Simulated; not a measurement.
# Charge state −1 of V_O-V_Sr in SrO (Fm-3m), part 2 of 2

Aim: the structure, spin and electronic states of V_O-V_Sr in SrO (Fm-3m) with charge −1. The model is a cell of 54 host atoms with 1 O and 1 Sr taken out.

Plane-wave PAW DFT, r2SCAN; relaxation and single points of a defect supercell at fixed charge in a uniform background.

So far: Starting point; Relaxation, r2SCAN.

### 3. Single point on the relaxed structure

Level of this step: plane-wave PAW DFT, r2SCAN; single point of a charged defect supercell on the structure relaxed with r2SCAN; PAW set soft_1.

The relaxed structure is kept and the sampling changed to a 2×2×2 shifted mesh. This run also reports how far each state near the gap is spread, and the spin density at the nuclei.

The sampling is now a 2×2×2 shifted mesh.

File qm1_M1.point/input.yaml:

```yaml
crystal:
  checkpoint: "../qm1_M1.relax.run"
  host: checkpoint
total_charge: -1
basis:
  ecutwfc: 500
  xc_grid: 2
hamiltonian:
  xc: r2scan
  pseudopotentials: { kind: paw, paw: { folder: soft_1 } }
kpoints:
  mp_grid: { grid: [2, 2, 2], shift: [0.5, 0.5, 0.5] }
magnetization:
  spin_polarized: true
  initial_magnetization: 1
  spin_locking: { lock_magnetization: hard }
scf:
  occupations: { method: fermi_dirac, width: 0.01 }
  max_iter: 60
output:
  forces: true
  eigenvalues: true
  charged_corrections:
    epsilon: 3.86
    static_epsilon: 21.43
    defect_position: [0.583333, 0.583333, 0.416667]
  eigenstates: { localisation: true }
  populations: true
  efg: {}
checkpoint:
  read: "../qm1_M1.relax.run"
  write: "../qm1_M1.point.run"
  compress: false
  write_wavefunctions: false
  write_every: 100000
```

Launch:

```console
> dft run input.yaml --threads 4 --pin off --max-ram 15073MiB --backend cpu --events-out ev --progress --plain --runs-dir out
```

Numbers of over 12 decimals in the logs are rounded to 6 here.

What it wrote:

```text
[...]
crystal.checkpoint: the structure is that of <dir>, a `relax` run, at its step 5: its result, under r2scan at a charge of -1 e; 52 atoms read, 0 with a starting moment; crystal.structure_sha256 for this input is
Sr: output.efg is read without spin–orbit coupling, which moves field gradients at and beside such atoms by some per cent and up to a factor of two; PAW files take it under magnetization.noncollinear and magnetization.spin_orbit
[...]
Crystal: 52 atoms, lattice volume = 927.516 Å³
Basis set: ecut = 500 eV, 23505 PW (Γ), exchange–correlation on 160×160×160 points (8 copies of the dense FFT grid, shifted against one another)
Bands: 261, of which v1, the nominal top of the filled ones, is band 209 counted from 1 (208 counted from 0)
Symmetry: 1 space group operations
[...]
k-points: 4 of 8 (time reversal used)
[...]
Stability of the state it starts from, as read at its close in the collinear treatment: not read, because the mixer in use, unlike msr1, does not test its closes by its own steps (another_mixer); its run was given moments
Starting moments: Σ|m| = 1 μB on 52 of 52 sites; this step starts from the density that it was given
[...]
SCF iter   1: F=—  HF=-107291.196163 eV  |F-HF|=—  |Δ(HF+E_count)|=         —  Δρ=2.51e-4 (↑2.47e-4 ↓2.51e-4)  dr2=2.47e-3  dr2_τ=2.99e-5  dr2_m=3.78e-5  M=1.000 μB ∫|m|=1.035 μB  β_m=1.20  ethr=3.49e-7  ⟨swp⟩=10.1  Hψ=20310  notcnv=0  defer=39
eigensolver tolerance schedule calibrated: the retry pair's looser diagonalisation under-reported the residual by θ = 0.41 (0.10/decade); [...]
[...]
SCF iter   2: F=—  HF=-107291.195905 eV  |F-HF|=—  |Δ(HF+E_count)|=   2.57e-4  Δρ=1.06e-4 (↑1.03e-4 ↓1.06e-4)  dr2=5.14e-4  dr2_τ=7.95e-6  dr2_m=9.29e-7  M=1.000 μB ∫|m|=1.036 μB  β_m=1.20  ethr=3.49e-7  ⟨swp⟩=2.5  Hψ=3272  notcnv=0  defer=106  κ⁻¹=1.0e0(r=1)
[...]
SCF iter   8: F=-107291.197400 eV  HF=-107291.197400 eV  |F-HF|=1.19e-8  |Δ(HF+E_count)|=   8.61e-9  Δρ=1.11e-6 (↑1.10e-6 ↓1.11e-6)  dr2=3.45e-8  dr2_τ=4.37e-10  dr2_m=3.93e-10  M=1.000 μB ∫|m|=1.037 μB  ethr=1.83e-11  ⟨swp⟩=4.0  Hψ=6044  notcnv=0
SCF 1 converged in 8 iterations: F = -107291.197400 eV  dr2 = 3.45e-8
[...]
this state was not tested for a lower state beside it, because the mixer in use, unlike msr1, does not test its closes by its own steps (another_mixer; see scf.mixing.algorithm and scf.lower_state_search)
SCF converged after 8 iterations
Magnetization: 1.0000 μB (209.0000 up, 208.0000 down)
Absolute magnetization: 1.0352 μB (∫|ρ↑−ρ↓|, with the PAW one-centre terms)
[...]
Per-site moments (μB) at R_I (Å): [(0.000140706, 1.059374), (0.00743576, 1.013153), (0.000141161, 1.059743), [... 49 left out ...]
Free energy (F): -107291.197400 eV
[...]
Internal energy: -107291.197400 eV  (E = F + TS)
E sigma→0 (E₀):  -107291.197400 eV
Fermi energy:    9.964544 (↑ 10.197568, ↓ 8.956284) eV
[...]
--- Forces (eV/Å), atoms counted from 1 ---
  atom   1  Sr     0.00449267     0.00417055     0.00384291
  atom   2  O      0.00847633     0.00896116     0.02261101
  [... 12 atoms left out ...]
  atom  15  Sr     0.00243887    -0.00074834     0.00096263
  [... 12 atoms left out ...]
  atom  28  Sr     0.00543867     0.00495720     0.00224862
  [... 1 atom left out ...]
  atom  30  Sr     0.00719435     0.02295528     0.00599890
  [... 1 atom left out ...]
  atom  32  Sr    -0.02450410    -0.00728639    -0.00967403
  atom  33  O      0.00183355     0.00236755    -0.00031694
  [... 1 atom left out ...]
  atom  35  O      0.00252349    -0.00151859     0.00636120
  [... 6 atoms left out ...]
  atom  42  Sr     0.02341448     0.00685236     0.00625893
  [... 1 atom left out ...]
  atom  44  Sr    -0.00616440    -0.02489276    -0.00993431
  atom  45  O      0.00215222     0.00179989    -0.00080444
  [... 1 atom left out ...]
  atom  47  O     -0.00120009     0.00249216     0.00676267
  [... 5 atoms left out ...]
  max |Σ_I F_I| component: 9.84e-3 eV/Å
--- PAW observables at the nuclei: V_zz in 10²¹ V/m², potentials from the cell's mean, atoms counted from 1 ---
  [... 28 lines on atoms farther from the defect left out ...]
  atom  15  Sr V_zz =    -2.752770   η = 0.2318   by run symmetry: allowed
            electrostatic potential = -5510.754519 V   contact ρ = 414135.762145 e/Å³   contact ρ_s (e/Å³): all electrons +0.010539, valence +0.010531
  [... 24 lines on atoms farther from the defect left out ...]
  atom  28  Sr V_zz =    -2.776168   η = 0.2298   by run symmetry: allowed
[...]
atom  30  Sr V_zz =    +6.641105   η = 0.4478   by run symmetry: allowed
[...]
atom  32  Sr V_zz =    +6.611169   η = 0.4404   by run symmetry: allowed
[...]
atom  33  O  V_zz =    -0.749803   η = 0.0134   by run symmetry: allowed
[...]
atom  35  O  V_zz =    -0.748135   η = 0.0457   by run symmetry: allowed
[...]
atom  42  Sr V_zz =    +6.647440   η = 0.4471   by run symmetry: allowed
[...]
atom  44  Sr V_zz =    +6.611919   η = 0.4397   by run symmetry: allowed
[...]
atom  45  O  V_zz =    -0.749915   η = 0.0128   by run symmetry: allowed
[...]
atom  47  O  V_zz =    -0.748767   η = 0.0501   by run symmetry: allowed
[...]
--- Charged-cell corrections in eV (Makov–Payne, q = -1.000 e, ε = 3.860 of the electrons, 21.430 with the ions) ---
[...]
E_corr1          = +0.552417  (monopole, q²α_M/2εL)
  F Makov-Payne    = n/a  (the rows are of the electrons' constant alone; dft place-levels tells what screens the charge)
[...]
--- Band table (eV; the first three rows and the last of 8) ---
[...]
[... further k-points left out ...]
--- Löwdin populations: 52 sites ---
  site symbol       q [e]    m [muB]
     0     Sr      8.3341     0.0010
     1      O      7.3906     0.0088
  [... 12 atoms left out ...]
    14     Sr      8.3301     0.0013
  [... 12 atoms left out ...]
    27     Sr      8.3301     0.0014
  [... 1 atom left out ...]
    29     Sr      8.4030     0.1021
  [... 1 atom left out ...]
    31     Sr      8.4030     0.1020
    32      O      7.3896     0.0048
  [... 1 atom left out ...]
    34      O      7.3894     0.0048
  [... 6 atoms left out ...]
    41     Sr      8.4030     0.1021
  [... 1 atom left out ...]
    43     Sr      8.4030     0.1020
    44      O      7.3896     0.0048
  [... 1 atom left out ...]
    46      O      7.3894     0.0048
  [... 5 atoms left out ...]
  spilling = 0.019232 (of n_electrons = 417.000000)
```

It took 3.8 min on 4 threads of Arm Neoverse V2, shared host; peak memory 6.2 GiB.

The column dr2 measures how far the density is from self-consistency, as an energy; F and HF (Harris–Foulkes) agree once it is small.

Under r2SCAN at a 2×2×2 shifted mesh the largest force component on this structure is 0.03 eV/Å.

States next to the filling edge at the first k-point, on the run's own zero (eigenstates.tsv). The participation number counts the atoms that a state is spread over, of 52; bands count from 0.

```tsv
spin	band	energy (eV)	occupation	participation	largest share on	share
down	202	6.918	1.00	12.9	O47	0.13
down	203	6.935	1.00	18.4	O45	0.11
down	204	6.989	1.00	10.4	O29	0.23
down	205	7.005	1.00	10.3	O4	0.14
down	206	7.084	1.00	10.5	O29	0.17
down	207	7.206	1.00	7.6	O47	0.17
down	208	10.701	0.00	10.1	Sr48	0.14
down	209	11.383	0.00	43.1	Sr1	0.04
down	210	11.411	0.00	46.0	Sr15	0.03
down	211	11.433	0.00	45.4	Sr34	0.03
down	212	11.910	0.00	41.8	Sr48	0.06
up	203	6.929	1.00	18.7	O45	0.11
up	204	6.983	1.00	10.0	O29	0.24
up	205	7.002	1.00	10.3	O4	0.14
up	206	7.075	1.00	11.0	O29	0.16
up	207	7.197	1.00	7.7	O47	0.17
up	208	9.168	1.00	7.7	Sr48	0.18
up	209	11.374	0.00	41.3	Sr34	0.04
up	210	11.399	0.00	46.3	Sr51	0.03
up	211	11.400	0.00	44.7	Sr48	0.04
up	212	11.848	0.00	40.3	Sr48	0.06
up	213	11.859	0.00	35.7	Sr48	0.09
```

Under r2SCAN at the first k-point of a 2×2×2 shifted mesh, the highest filled state is spin up, spread over 8 of 52 atoms, and the lowest empty one, 1.53 eV above it, is spin down, spread over 10 of 52 atoms.

Löwdin populations of the atoms near the centre, and their excess over far atoms of the same element, which can also hold differences between inequivalent host sites (the log counts sites from 0):

```tsv
atom	distance from the centre (Å)	electrons	excess
Sr32	2.95	8.403	0.068
Sr30	2.95	8.403	0.068
Sr44	2.96	8.403	0.068
Sr42	2.96	8.403	0.068
O35	3.07	7.389	0.010
O33	3.07	7.390	0.010
O47	3.08	7.389	0.010
O45	3.08	7.390	0.010
```

The atoms' spheres hold 0.18 of the 1 μB, none over 0.03 μB.

Contact couplings A = (2/3) μ0 ge μB gN μN ρs / (2S h), for each element's most abundant magnetic isotope:

```tsv
atom	isotope	distance from the centre (Å)	contact spin density (e/Å³)	A (MHz)
Sr48	87Sr	3.94	2.21	-63.6
Sr30	87Sr	2.95	1.71	-49.4
Sr32	87Sr	2.95	1.71	-49.3
Sr42	87Sr	2.96	1.71	-49.3
Sr44	87Sr	2.96	1.71	-49.3
O2	17O	6.40	0.0709	-6.4
O12	17O	5.32	0.0541	-4.9
O24	17O	5.31	0.0541	-4.9
O8	17O	5.32	0.0540	-4.9
O20	17O	5.31	0.0540	-4.9
```

From the caveats of place-levels on the r2SCAN run of this state at a 2×2×2 shifted mesh, each cut to its opening words:

- charge −1 (1 μB): its alignment with the host at atomic sites is doubtful: the cell is too small to show whether the defect's potential has decayed: take a larger one
- charge −1 (1 μB): the far atoms show a dipole or second moment of the defect's charge, for which the correction takes or leaves out 2.453 eV: further moments aren't read, and [...]
- charge −1 (1 μB): flagged: stability check not made

### 4. Results

* charge: −1
* total moment: 1.00 μB, locked in the input
* energy gained in the first finished relaxation of this state as set up: 2.25 eV, from the randomly displaced start
* largest displacement from the ideal sites: 0.22 Å
* atoms nearest to the centre: Sr 2.95, Sr 2.95, Sr 2.96, Sr 2.96, O 3.07, O 3.07, O 3.08, O 3.08 Å
* correction by place-levels, image charge and alignment (r2SCAN): 0.56 eV
* highest filled state at the first k-point: spin up, spread over 8 of 52 atoms
* lowest empty state at the first k-point: 1.53 eV above it, spin down, spread over 10 of 52 atoms
* largest contact hyperfine coupling: -64 MHz (87Sr, Sr48)

What this shows: At charge −1 the cell relaxes by 2.25 eV from its start (a figure that depends in part on that start) in its first finished relaxation; after the last one (r2SCAN) atoms stand up to 0.22 Å from the ideal sites; at the first k-point the highest filled state is spread over 8 of 52 atoms and the lowest empty one lies 1.53 eV above it. place-levels (r2SCAN) holds charge −1 at 1 μB, and puts (0/−1) at 2.31 eV above the valence top, with a gap of 3.80 eV. The energy fell by 2.247 eV from the randomly displaced start; against the sites as typed, O33 ends farthest off, by 0.22 Å, once the mean shift is taken out. Against a neutral run at the same places, place-levels reads the difference in charge as narrow (0.64 Å where it is widest against the cell, wide from 1.55 Å); the carrier so read can be that of either run. What this leaves open: r2SCAN makes the gap too small and tends to spread out bound carriers.

[Logs are printed without paths, hosts, clocks, repeated set-up lines and the standing remarks that a program may print on its own settings, such as how far it seeks lower states.]

[Hosts, paths, dates, database ids (printed as entryN), source tags and the programs' standing remarks are cut or masked in the printed files.]

[A defect's name tells the site on which it was built; relaxed atoms can leave that site.]

[For some hosts the program warned that the k-mesh of the response run may be too coarse for force constants and the static dielectric constant; such warnings are not shown here.]
